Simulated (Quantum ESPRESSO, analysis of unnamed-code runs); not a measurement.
**Vibrations at H_i in MgB2C2 (Pnnm) from displaced atoms (Quantum ESPRESSO)**

The cell holds 61 atoms: 12 Mg, 24 B, 24 C and 1 H. Cell: a = 8.536 Å, b = 8.536 Å, c = 8.305 Å, α = 90.0°, β = 90.0°, γ = 65.6°. It derives from MgB2C2. Nearest the centre at fractional (0.770, 0.185, 0.168): H61 at 0.82 Å, C13 at 1.96 Å, B6 at 2.10 Å, C15 at 2.12 Å, B32 at 2.14 Å, B12 at 2.15 Å, C38 at 2.25 Å, C18 at 2.26 Å. The cell carries charge +1.

```yaml
method: Quantum ESPRESSO plane-wave DFT, PBEsol, PseudoDojo 0.4.1 SR PBEsol standard potentials; relaxation of all atoms of a defect supercell at fixed charge in a uniform background (and 2 further levels or steps)
program: Quantum ESPRESSO 7.5 and analysis of the unnamed code runs 0.2.0
settings_of_one_run: cutoff 1142.88 eV, 152 bands, potential files B: B.upf, C: C.upf, Mg: Mg.upf, H: H.upf, valence B: 3.0, C: 4.0, Mg: 10.0, H: 1.0 e, potential kinds B: nc, C: nc, Mg: nc, H: nc
cost: 25 runs, 26 min in all on 4 MPI ranks of Arm Neoverse V1, shared host (the runs of this entry)
notes: The cell carries charge +1 in a uniform background. Limits: harmonic modes at zero temperature, one cell at the zone centre, and PBEsol’s own bond lengths, which move frequencies by a few per cent; hydrogen in a bridge or a short hydrogen bond is strongly anharmonic, and modes on the outer displaced atoms depend on the cut.
atoms_displaced: 4
highest_modes: 2485, 1036, 1009, 938 cm⁻¹
highest_mode_lies_on: H61, share 0.93
```

The highest mode lies at 2485 cm⁻¹, with a share of 0.93 on H61. In the relaxed cell the nearest neighbours of H61 are C13 at 1.15 Å, B10 at 1.98 Å and B30 at 1.98 Å.

[Logs are printed without paths, hosts, clocks, repeated set-up lines and the standing remarks that a program may print on its own settings, such as how far it seeks lower states.]

[Hosts, paths, dates, database ids (printed as entryN), source tags and the programs' standing remarks are cut or masked in the printed files.]
